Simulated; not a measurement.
# AlN (F-43m): Zr_Al, q = −1

Wanted: the geometry of Zr_Al at charge −1 in AlN (F-43m), and the states that it brings. We take a cell of 54 host atoms with 1 Al taken out and 1 Zr put in.

Calculated with an electronic-structure code; plane-wave PAW DFT, r2SCAN; relaxation and single points of a defect supercell at fixed charge in a uniform background.

**1. The starting structure**

The cell holds 54 atoms: 26 Al, 27 N and 1 Zr. Its edges and angles: a = 9.269 Å, b = 9.269 Å, c = 9.269 Å, α = 60.0°, β = 60.0°, γ = 60.0°. It derives from AlN (space group F-43m). Nearest the centre at fractional (0.333, 0.667, 0.667): Zr35 at 0.00 Å, N34 at 1.89 Å, N30 at 1.89 Å, N18 at 1.89 Å, N36 at 1.89 Å, Al23 at 3.09 Å, Al31 at 3.09 Å, Al5 at 3.09 Å. The cell carries charge −1.

Structure file:

```xyz
54
Lattice="0.0000 6.5542 6.5542 6.5542 0.0000 6.5542 6.5542 6.5542 0.0000" Properties=species:S:1:pos:R:3 pbc="T T T"
Al    0.0000    0.0000    0.0000
N     1.0924    1.0924    1.0924
Al    2.1847    2.1847    0.0000
N     3.2771    3.2771    1.0924
Al    4.3695    4.3695    0.0000
N     5.4618    5.4618    1.0924
Al    2.1847    0.0000    2.1847
N     3.2771    1.0924    3.2771
Al    4.3695    2.1847    2.1847
N     5.4618    3.2771    3.2771
Al    6.5542    4.3695    2.1847
N     7.6466    5.4618    3.2771
Al    4.3695    0.0000    4.3695
N     5.4618    1.0924    5.4618
Al    6.5542    2.1847    4.3695
N     7.6466    3.2771    5.4618
Al    8.7389    4.3695    4.3695
N     9.8313    5.4618    5.4618
Al    0.0000    2.1847    2.1847
N     1.0924    3.2771    3.2771
Al    2.1847    4.3695    2.1847
N     3.2771    5.4618    3.2771
Al    4.3695    6.5542    2.1847
N     5.4618    7.6466    3.2771
Al    2.1847    2.1847    4.3695
N     3.2771    3.2771    5.4618
Al    4.3695    4.3695    4.3695
N     5.4618    5.4618    5.4618
Al    6.5542    6.5542    4.3695
N     7.6466    7.6466    5.4618
Al    4.3695    2.1847    6.5542
N     5.4618    3.2771    7.6466
Al    6.5542    4.3695    6.5542
N     7.6466    5.4618    7.6466
Zr    8.7389    6.5542    6.5542
N     9.8313    7.6466    7.6466
Al    0.0000    4.3695    4.3695
N     1.0924    5.4618    5.4618
Al    2.1847    6.5542    4.3695
N     3.2771    7.6466    5.4618
Al    4.3695    8.7389    4.3695
N     5.4618    9.8313    5.4618
Al    2.1847    4.3695    6.5542
N     3.2771    5.4618    7.6466
Al    4.3695    6.5542    6.5542
N     5.4618    7.6466    7.6466
Al    6.5542    8.7389    6.5542
N     7.6466    9.8313    7.6466
Al    4.3695    4.3695    8.7389
N     5.4618    5.4618    9.8313
Al    6.5542    6.5542    8.7389
N     7.6466    7.6466    9.8313
Al    8.7389    8.7389    8.7389
N     9.8313    9.8313    9.8313
```

Screening for the image-charge correction: ε∞ = 4.64, ε0 = 8.51, computed on the host (DFPT, PBEsol, on the r2SCAN cell), and a cell off the functional's own equilibrium shifts the ionic part.

The cell's shortest repeat is 9.3 Å.

The run is spin-polarised, with the moment locked to 2 μB.

**2. Relaxation, r2SCAN**

Random displacements of about 0.05 Å break the site symmetry at the start, so that the relaxation can reach a distorted minimum if there is one. Forces are taken at one point at (¼, ¼, ¼). The cell holds 1 electron more than the neutral one, with a uniform background that keeps it neutral on the whole. The moment is locked at 2 μB to get this spin state; other moments, where tried, are runs of their own.

Input file qm1_M2.relax/input.yaml:

```yaml
crystal:
  lattice:
    - [0.0, 2.18472995, 2.18472995]
    - [2.18472995, 0.0, 2.18472995]
    - [2.18472995, 2.18472995, 0.0]
  atoms:
    - { symbol: Al, position: [0.0, 0.0, 0.0] }
    - { symbol: "N", position: [0.25, 0.25, 0.25] }
  supercell: [3, 3, 3]
  defects: [{ substitution: { at: 34, symbol: Zr } }]
total_charge: -1
basis:
  ecutwfc: 500
  xc_grid: 2
hamiltonian:
  xc: r2scan
  pseudopotentials: { kind: paw, paw: { folder: soft_1 } }
kpoints:
  mp_grid: { grid: [1, 1, 1], shift: [0.25, 0.25, 0.25] }
magnetization:
  spin_polarized: true
  initial_magnetization: 2
  spin_locking: { lock_magnetization: hard }
scf:
  occupations: { method: fixed }
  max_iter: 80
output:
  forces: true
  charged_corrections: { epsilon: 4.64, static_epsilon: 8.51 }
relax:
  f_tol: 0.02
  max_steps: 80
  random_displacement: { amplitude: 0.05, seed: 5744 }
checkpoint:
  write: "../qm1_M2.relax.run"
  compress: false
  write_wavefunctions: true
  write_every: 100000
```

On the command line:

```bash
> dft run input.yaml --threads 4 --pin off --max-ram 7536MiB --backend cpu --events-out ev --progress --plain --runs-dir out
```

Numbers of over 12 decimals in the logs are rounded to 6 here.

Log:

```text
[... repeated set-up lines and file paths are left out, and long positions are rounded to six places ...]
Warning: This run holds its total moment fixed (magnetization.spin_locking.lock_magnetization: hard) and mixes its density by anderson or broyden (scf.mixing.algorithm, typed or taken by auto). [...]
Engine: dft, aarch64-unknown-linux-gnu
Pseudopotentials: kind: paw
Pseudopotential: Al, paw, valence charge 3, recommended cutoff 500 eV (meta_gga), soft_1/Al.paw
Pseudopotential: N, paw, valence charge 5, recommended cutoff 500 eV (meta_gga), soft_1/N.paw
Pseudopotential: Zr, paw, valence charge 12, recommended cutoff 500 eV (meta_gga), soft_1/Zr.paw
Functional definition: r2SCAN
  parameter k0 = 0.174
  parameter k1 = 0.065
  parameter a1 = 4.9479
  exchange = r2scan_x(k0 = k0, k1 = k1, a1 = a1)
  correlation = r2scan_c
Crystal: 54 atoms, lattice volume = 563.102 Å³
Basis set: ecut = 500 eV, 14331 PW (Γ), exchange–correlation on 144×144×144 points (8 copies of the dense FFT grid, shifted against one another)
Bands: 168, of which v1, the nominal top of the filled ones, is band 113 counted from 1 (112 counted from 0)
Symmetry: 1 space group operations
k-points: 1
Non-local potential: Al, projectors of the file, l = 0: 2, l = 1: 2, l = 2: 1
Non-local potential: N, projectors of the file, l = 0: 2, l = 1: 2, l = 2: 1
Non-local potential: Zr, projectors of the file, l = 0: 3, l = 1: 2, l = 2: 2, l = 3: 1
PAW form: soft (Blöchl's): semilocal exchange-correlation on the pseudo side does not see the compensation charge
PAW frozen core: Al, regenerated for the run's functional (the file was generated under x = pbe(κ = 0.804, μ = 0.219515), c = pbe(β = 0.066725))
PAW frozen core: N, regenerated for the run's functional (the file was generated under x = pbe(κ = 0.804, μ = 0.219515), c = pbe(β = 0.066725))
PAW frozen core: Zr, regenerated for the run's functional (the file was generated under x = pbe(κ = 0.804, μ = 0.219515), c = pbe(β = 0.066725))
PAW one-centre angular grid: Al, 302 points (default); XC on 160 Gauss nodes
PAW one-centre angular grid: N, 302 points (default); XC on 160 Gauss nodes
PAW one-centre angular grid: Zr, 590 points (default); XC on 160 Gauss nodes
Initial density: superposition of atomic densities (chi_scale 0.1, normalization cell, long waves kept (reshape's long-wave potential 0.21 eV rms))
Starting moments: Σ|m| = 2 μB on 54 of 54 sites
Initial wavefunctions: pseudopotential atomic-orbital guess
Functional: x = r2scan, c = r2scan; τ floored in thin density (d = 2e-4 eV/Å³)
SCF iter   1: F=—  HF=-28731.220343 eV  |F-HF|=—  |Δ(HF+E_count)|=         —  Δρ=6.75e-2 (↑6.75e-2 ↓6.57e-2)  dr2=1.40e2  dr2_τ=3.81e0  dr2_m=5.67e-1  M=2.000 μB ∫|m|=2.012 μB  β_m=1.20  ethr=3.10e-3  ⟨swp⟩=4.0  Hψ=1094  notcnv=0  defer=100
preconditioner: auto → Resta (q_TF=auto, 2.343 Å⁻¹)  ε∞=3.4  [insulator: Δε(μ)=0.510 eV  Ē_g=14.902 eV  n_scr=112 (ndim 8)  ℏωp=23.1 eV  f_vac=0.000  ε∞_Penn≈3.4]
spin=Collinear: Resta preconditioning applied to the charge; magnetization (m = ρ↑ − ρ↓) channel mixes plain (no charge-response kernel on spin).
SCF iter   2: F=—  HF=-28705.295712 eV  |F-HF|=—  |Δ(HF+E_count)|=    2.59e1  Δρ=3.64e-2 (↑3.46e-2 ↓3.64e-2)  dr2=3.99e1  dr2_τ=2.72e-1  dr2_m=8.10e-2  M=2.000 μB ∫|m|=2.077 μB  β_m=1.20  ethr=3.10e-3  ⟨swp⟩=3.0  Hψ=594  notcnv=0  defer=102  κ⁻¹=1.0e0(r=1)
SCF iter   3: F=—  HF=-28701.796707 eV  |F-HF|=—  |Δ(HF+E_count)|=    3.50e0  Δρ=1.91e-2 (↑1.91e-2 ↓1.75e-2)  dr2=5.00e0  dr2_τ=7.54e-2  dr2_m=1.19e-1  M=2.000 μB ∫|m|=2.150 μB  β_m=1.20  ethr=3.10e-3  ⟨swp⟩=4.0  Hψ=838  notcnv=0  defer=103  κ⁻¹=8.4e-2(r=2)
SCF iter   4: F=—  HF=-28702.345736 eV  |F-HF|=—  |Δ(HF+E_count)|=   5.49e-1  Δρ=1.35e-2 (↑1.35e-2 ↓1.35e-2)  dr2=2.61e0  dr2_τ=2.88e-2  dr2_m=3.11e-3  M=2.000 μB ∫|m|=2.142 μB  β_m=1.20  ethr=2.21e-3  ⟨swp⟩=2.5  Hψ=469  notcnv=0  defer=104  κ⁻¹=8.7e-3(r=3)
SCF iter   5: F=—  HF=-28702.463669 eV  |F-HF|=—  |Δ(HF+E_count)|=   1.18e-1  Δρ=5.20e-3 (↑5.11e-3 ↓5.20e-3)  dr2=3.81e-1  dr2_τ=5.81e-3  dr2_m=5.49e-3  M=2.000 μB ∫|m|=2.220 μB  β_m=1.20  ethr=1.16e-3  ⟨swp⟩=3.0  Hψ=466  notcnv=0  defer=105  κ⁻¹=1.8e-3(r=4)
SCF iter   6: F=—  HF=-28702.537135 eV  |F-HF|=—  |Δ(HF+E_count)|=   7.35e-2  Δρ=2.72e-3 (↑2.72e-3 ↓2.41e-3)  dr2=1.76e-1  dr2_τ=1.34e-3  dr2_m=2.47e-3  M=2.000 μB ∫|m|=2.183 μB  β_m=1.20  ethr=1.68e-4  ⟨swp⟩=2.5  Hψ=387  notcnv=0  defer=105  κ⁻¹=5.9e-4(r=5)
SCF iter   7: F=—  HF=-28702.538675 eV  |F-HF|=—  |Δ(HF+E_count)|=   1.54e-3  Δρ=1.28e-3 (↑1.21e-3 ↓1.28e-3)  dr2=4.55e-2  dr2_τ=2.53e-4  dr2_m=3.61e-4  M=2.000 μB ∫|m|=2.166 μB  β_m=1.20  ethr=7.78e-5  ⟨swp⟩=3.5  Hψ=444  notcnv=0  defer=106  κ⁻¹=2.0e-4(r=6)
SCF iter   8: F=—  HF=-28702.541671 eV  |F-HF|=—  |Δ(HF+E_count)|=   3.00e-3  Δρ=6.30e-4 (↑5.15e-4 ↓6.30e-4)  dr2=9.96e-3  dr2_τ=6.05e-5  dr2_m=1.09e-4  M=2.000 μB ∫|m|=2.169 μB  β_m=1.20  ethr=2.01e-5  ⟨swp⟩=3.0  Hψ=439  notcnv=0  defer=106  κ⁻¹=9.4e-5(r=7)
SCF iter   9: F=—  HF=-28702.542855 eV  |F-HF|=—  |Δ(HF+E_count)|=   1.18e-3  Δρ=2.94e-4 (↑2.94e-4 ↓2.88e-4)  dr2=2.03e-3  dr2_τ=1.75e-5  dr2_m=7.59e-5  M=2.000 μB ∫|m|=2.169 μB  β_m=1.20  ethr=4.41e-6  ⟨swp⟩=2.0  Hψ=532  notcnv=0  defer=106  κ⁻¹=1.8e-5(r=8)
SCF iter  10: F=—  HF=-28702.543405 eV  |F-HF|=—  |Δ(HF+E_count)|=   5.50e-4  Δρ=2.11e-4 (↑2.11e-4 ↓1.88e-4)  dr2=1.43e-3  dr2_τ=6.26e-6  dr2_m=2.26e-5  M=2.000 μB ∫|m|=2.167 μB  β_m=1.20  ethr=8.98e-7  ⟨swp⟩=2.5  Hψ=467  notcnv=0  defer=106  κ⁻¹=5.1e-6(r=8)
SCF iter  11: F=—  HF=-28702.543377 eV  |F-HF|=—  |Δ(HF+E_count)|=   2.75e-5  Δρ=1.35e-4 (↑1.32e-4 ↓1.35e-4)  dr2=3.62e-4  dr2_τ=2.90e-6  dr2_m=1.70e-6  M=2.000 μB ∫|m|=2.168 μB  β_m=1.20  ethr=6.34e-7  ⟨swp⟩=2.5  Hψ=467  notcnv=0  defer=106  κ⁻¹=3.4e-5(r=8)
SCF iter  12: F=—  HF=-28702.543462 eV  |F-HF|=—  |Δ(HF+E_count)|=   8.52e-5  Δρ=8.58e-5 (↑8.58e-5 ↓6.48e-5)  dr2=1.32e-4  dr2_τ=8.61e-7  dr2_m=4.58e-6  M=2.000 μB ∫|m|=2.168 μB  β_m=1.20  ethr=1.60e-7  ⟨swp⟩=2.0  Hψ=462  notcnv=0  defer=106  κ⁻¹=1.5e-5(r=8)
SCF iter  13: F=—  HF=-28702.543521 eV  |F-HF|=—  |Δ(HF+E_count)|=   5.88e-5  Δρ=3.72e-5 (↑3.72e-5 ↓2.36e-5)  dr2=2.73e-5  dr2_τ=1.41e-7  dr2_m=1.10e-6  M=2.000 μB ∫|m|=2.167 μB  β_m=1.20  ethr=5.83e-8  ⟨swp⟩=2.0  Hψ=462  notcnv=0  defer=106  κ⁻¹=4.3e-5(r=8)
SCF iter  14: F=—  HF=-28702.543534 eV  |F-HF|=—  |Δ(HF+E_count)|=   1.24e-5  Δρ=2.66e-5 (↑2.66e-5 ↓1.81e-5)  dr2=1.38e-5  dr2_τ=7.82e-8  dr2_m=3.72e-7  M=2.000 μB ∫|m|=2.167 μB  β_m=1.20  ethr=4.42e-9  ⟨swp⟩=3.5  Hψ=798  notcnv=0  κ⁻¹=1.4e-5(r=8)
[...]
SCF iter   1: F=—  HF=-28706.228185 eV  |F-HF|=—  |Δ(HF+E_count)|=         —  Δρ=8.28e-5 (↑8.28e-5 ↓7.80e-5)  dr2=1.57e-4  dr2_τ=8.63e-5  dr2_m=1.66e-6  M=2.000 μB ∫|m|=2.105 μB  β_m=1.20  ethr=8.71e-7  ⟨swp⟩=4.0  Hψ=656  notcnv=0  defer=106
SCF iter   2: F=—  HF=-28706.228205 eV  |F-HF|=—  |Δ(HF+E_count)|=   1.90e-5  Δρ=5.42e-5 (↑5.42e-5 ↓5.34e-5)  dr2=6.97e-5  dr2_τ=3.10e-7  dr2_m=5.88e-8  M=2.000 μB ∫|m|=2.105 μB  β_m=1.20  ethr=6.96e-8  ⟨swp⟩=2.0  Hψ=468  notcnv=0  defer=94  κ⁻¹=1.0e0(r=1)
SCF iter   3: F=—  HF=-28706.227934 eV  |F-HF|=—  |Δ(HF+E_count)|=   2.71e-4  Δρ=2.73e-5 (↑2.70e-5 ↓2.73e-5)  dr2=1.67e-5  dr2_τ=8.71e-8  dr2_m=1.12e-8  M=2.000 μB ∫|m|=2.105 μB  β_m=1.20  ethr=3.08e-8  ⟨swp⟩=2.0  Hψ=322  notcnv=0  defer=94  κ⁻¹=1.6e-1(r=2)
SCF iter   4: F=—  HF=-28706.227932 eV  |F-HF|=—  |Δ(HF+E_count)|=   1.52e-6  Δρ=1.21e-5 (↑1.18e-5 ↓1.21e-5)  dr2=3.21e-6  dr2_τ=2.53e-8  dr2_m=4.21e-9  M=2.000 μB ∫|m|=2.105 μB  β_m=1.20  ethr=7.40e-9  ⟨swp⟩=3.0  Hψ=473  notcnv=0  defer=94  κ⁻¹=9.7e-3(r=3)
SCF iter   5: F=—  HF=-28706.227933 eV  |F-HF|=—  |Δ(HF+E_count)|=   6.62e-8  Δρ=4.63e-6 (↑4.61e-6 ↓4.63e-6)  dr2=4.57e-7  dr2_τ=2.86e-9  dr2_m=1.42e-9  M=2.000 μB ∫|m|=2.105 μB  β_m=1.20  ethr=1.42e-9  ⟨swp⟩=2.0  Hψ=437  notcnv=0  defer=94  κ⁻¹=7.2e-4(r=4)
SCF iter   6: F=—  HF=-28706.227933 eV  |F-HF|=—  |Δ(HF+E_count)|=   6.50e-8  Δρ=1.94e-6 (↑1.88e-6 ↓1.94e-6)  dr2=7.30e-8  dr2_τ=5.84e-10  dr2_m=8.88e-10  M=2.000 μB ∫|m|=2.105 μB  β_m=1.20  ethr=4.42e-11  ⟨swp⟩=2.0  Hψ=1009  notcnv=0  κ⁻¹=2.5e-4(r=5)
SCF iter   7: F=-28706.227933 eV  HF=-28706.227933 eV  |F-HF|=2.49e-9  |Δ(HF+E_count)|=   1.39e-8  Δρ=7.47e-7 (↑7.29e-7 ↓7.47e-7)  dr2=8.54e-9  dr2_τ=9.55e-11  dr2_m=1.30e-10  M=2.000 μB ∫|m|=2.105 μB  ethr=3.23e-11  ⟨swp⟩=3.0  Hψ=793  notcnv=0
SCF 7 converged in 7 iterations: F = -28706.227933 eV  dr2 = 8.54e-9
relax step   7: F+E_penalty+E_count = -28706.22793258 eV  Δ(F+E_penalty+E_count) = -4.239e-4 eV  max|allowed force component| = 1.776e-2 eV/Å  Δτ_max = 0.0029 Å  (7 SCF iters, accepted)
NSCF: frozen V_eff on 1 k-points
the band table was solved once a step of the walk had ended and its energy, with any forces and stress, was formed, with the checks that follow a solve (1960 applications of the Hamiltonian). They found nothing against the state; [...]
iter 1 solved again at ethr=3.78e-12 eV; its pass at ethr=3.10e-3 eV (dr2=8.54e-9 eV) is discarded
SCF iter   1: F=—  HF=-28706.227933 eV  |F-HF|=—  |Δ(HF+E_count)|=         —  Δρ=7.47e-7 (↑7.28e-7 ↓7.47e-7)  dr2=8.54e-9  dr2_τ=9.54e-11  dr2_m=1.30e-10  M=2.000 μB ∫|m|=2.105 μB  β_m=1.20  ethr=3.78e-12  ⟨swp⟩=1.0  Hψ=940  notcnv=0
SCF iter   2: F=-28706.227933 eV  HF=-28706.227933 eV  |F-HF|=1.70e-9  |Δ(HF+E_count)|=   1.96e-9  Δρ=5.32e-7 (↑5.23e-7 ↓5.32e-7)  dr2=4.58e-9  dr2_τ=4.22e-11  dr2_m=6.64e-12  M=2.000 μB ∫|m|=2.105 μB  ethr=3.78e-12  ⟨swp⟩=2.5  Hψ=571  notcnv=0
SCF 8 converged in 2 iterations: F = -28706.227933 eV  dr2 = 4.58e-9
NSCF: frozen V_eff on 1 k-points
the band table was solved once a step of the walk had ended and its energy, with any forces and stress, was formed, with the checks that follow a solve (1292 applications of the Hamiltonian). They found nothing against the state; [...]
SCF converged after 2 iterations
Stability not checked: this state was not tested for a lower state beside it, because the mixer in use, unlike msr1, does not test its closes by its own steps (another_mixer; see scf.mixing.algorithm and scf.lower_state_search)
Magnetization: 2.0000 μB (114.0000 up, 112.0000 down)
Absolute magnetization: 2.1095 μB (∫|ρ↑−ρ↓|, with the PAW one-centre terms)
Spin contamination: 0.0068 ħ² per cell (⟨S²⟩ above its minimum at these occupations)
Per-site moments (μB) at R_I (Å): [(0.00150383, 0.769956), (0.0028257, 0.779082), (0.0014458, 0.772178), [... 51 left out ...]
Free energy (F): -28706.227933 eV
Harris-Foulkes:  -28706.227933 eV  (|F-HF|=1.70e-9)
Internal energy: -28706.227933 eV  (E = F + TS)
E sigma→0 (E₀):  -28706.227933 eV
Fermi energy:    10.892543 (↑ 10.892543, ↓ 7.099170) eV
--- Per-component energies (eV) ---
  E_band       = 228.846686
  E_kinetic    = 4593.523332
  E_local      = -6570.567421  (includes V_loc(G=0)·N_el)
  E_nonlocal   = 1245.866172
  E_hartree    = 2457.069449
  E_xc         = -2728.397225
  E_vxc        = -3374.024246  (∫ρ·V_xc dr)
  E_paw        = -18844.788729  (= ΣΔE_a)
  E_vpaw       = -761.398932  (= ΣTr[D̂ρ^β])
  E_aug_tail   = -0.000185  (compensation charges beyond the density's cutoff)
  E_vtau       = 181.308824  (kinetic-family band-sum trace: ∫τ·v_τ [+ j·A + Jᵃ·Aᵃ] dr)
  E_ewald      = -8856.407523
  E_core_change = -2.525802  (= ΣΔE_core)
  E_smearing   = -0.000000  (= −TS)
  E_closure    = 0.000000  (closes the sum)
  E_deformation_potential = -17.670578  (in the stress; not in F)
  Σ components = -28706.227933   (vs F -28706.227933, Δ=0.00e0)
--- Forces (eV/Å), atoms counted from 1 ---
  atom   1  Al     0.00267181    -0.00186878     0.00024378
  atom   2  N      0.00003600     0.00048148    -0.00075566
  [... 2 atoms left out ...]
  atom   5  Al    -0.00813767     0.00783015     0.00699616
  [... 7 atoms left out ...]
  atom  13  Al     0.00074174    -0.00214417    -0.00070191
  [... 4 atoms left out ...]
  atom  18  N     -0.00036621    -0.00556155    -0.00039935
  [... 4 atoms left out ...]
  atom  23  Al    -0.00064513    -0.00025834    -0.00058221
  [... 6 atoms left out ...]
  atom  30  N      0.00463339    -0.00084626     0.00501150
  atom  31  Al     0.00349778     0.00349392     0.00182245
  [... 2 atoms left out ...]
  atom  34  N     -0.00390200    -0.00676942     0.00513161
  atom  35  Zr     0.00663312     0.01782944     0.00537304
  atom  36  N     -0.00699083    -0.00794289    -0.00340072
  [... 16 atoms left out ...]
  atom  53  Al    -0.00006953     0.00465830     0.00559613
  [... 1 atom left out ...]
  max |Σ_I F_I| component: 4.43e-3 eV/Å
--- Charged-cell corrections in eV (Makov–Payne, q = -1.000 e, ε = 8.510) ---
  F (periodic)     = -28706.227933  (uncorrected; the corrections below are reported, never added to it)
  E_corr1          = +0.295917  (monopole, q²α_M/2εL)
  F Makov-Payne    = -28705.932016  (F + E_corr1; no measured alignment; for a localised charge, not one spread in a band: unchecked)
  no potential alignment in this run, which stands beside a crystal: run the host's input off dft write-host-input, and read the two finished runs by dft place-levels (neither reads a slab, a wire or a sheet, whose cell leaves a vacuum)
--- Band table (eV) ---
  k-point 0 ↑: bands = ["-40.6616", "-18.4475", "-18.3210", "-18.2066", [... 160 left out ...] "18.4935", "18.5601", "18.6512", "18.7532"]
  k-point 0 ↓: bands = ["-40.3773", "-18.2833", "-18.0074", "-17.7060", [... 160 left out ...] "18.5396", "18.7530", "18.7775", "18.8007"]
--- Relaxed structure (7 steps of the walk, 7 accepted, 0 SCFs on fresh bases) ---
  F+E_penalty+E_count = -28706.22793258 eV   max|allowed force component| = 1.776e-2 eV/Å
  atoms:
    - { symbol: Al, position: [-0.001031, 0.000657, 0.000132] }
    - { symbol: N, position: [0.083540, 0.082879, 0.083672] }
    [... 2 atoms left out ...]
    - { symbol: Al, position: [0.005541, -0.002101, 0.664787] }
    [... 7 atoms left out ...]
    - { symbol: Al, position: [-0.005711, 0.665415, 0.004721] }
    [... 4 atoms left out ...]
    - { symbol: N, position: [0.060702, 0.750159, 0.761374] }
    [... 4 atoms left out ...]
    - { symbol: Al, position: [0.328558, 0.002182, 0.663610] }
    [... 6 atoms left out ...]
    - { symbol: N, position: [0.416639, 0.394200, 0.761326] }
    - { symbol: Al, position: [0.333404, 0.666897, 0.004934] }
    [... 2 atoms left out ...]
    - { symbol: N, position: [0.425326, 0.758745, 0.387099] }
    - { symbol: Zr, position: [0.343343, 0.677021, 0.655838] }
    - { symbol: N, position: [0.424237, 0.757772, 0.762802] }
    [... 16 atoms left out ...]
    - { symbol: Al, position: [0.668620, 0.662046, 0.663655] }
    [... 1 atom left out ...]
```

It took 2.2 min on 4 threads of Arm Neoverse V2, shared host; peak memory 1.9 GiB; 8.5 min of CPU time.

The steps of the relaxation:

```csv
step,energy less that of the first step (eV),largest force component (eV/Å)
1,0.0000,4.6638
2,-2.5806,1.7262
3,-3.3637,2.4946
4,-3.6386,0.8939
5,-3.6778,0.1332
6,-3.6840,0.0470
7,-3.6844,0.0178
```

The atoms that moved most (Å, from the sites as typed, ahead of the random displacement):

```csv
atom,dx,dy,dz,length
N34,-0.137,-0.136,0.115,0.225
N36,0.135,0.135,0.102,0.216
N30,-0.073,0.075,-0.146,0.180
N18,0.076,-0.073,-0.146,0.180
Zr35,-0.003,-0.004,0.135,0.135
N22,0.003,-0.004,0.054,0.054
N52,-0.004,0.004,0.054,0.054
Al23,-0.006,-0.050,-0.016,0.053
```

The largest force component ends at 0.0178 eV/Å, within the tolerance of 0.02 eV/Å. The energy fell by 3.68 eV, counted from the randomly displaced start.

Neighbours of Zr35 at the end:

```csv
atom,distance (Å)
N34,2.038
N36,2.038
N18,2.146
N30,2.147
Al23,2.984
Al53,2.984
Al21,2.984
Al51,2.985
```

(Part 1 of 2 ends here.)

[Logs are printed without paths, hosts, clocks, repeated set-up lines and the standing remarks that a program may print on its own settings, such as how far it seeks lower states.]

[Hosts, paths, dates, database ids (printed as entryN), source tags and the programs' standing remarks are cut or masked in the printed files.]

[A defect's name tells the site on which it was built; relaxed atoms can leave that site.]

[For some hosts the program warned that the k-mesh of the response run may be too coarse for force constants and the static dielectric constant; such warnings are not shown here.]
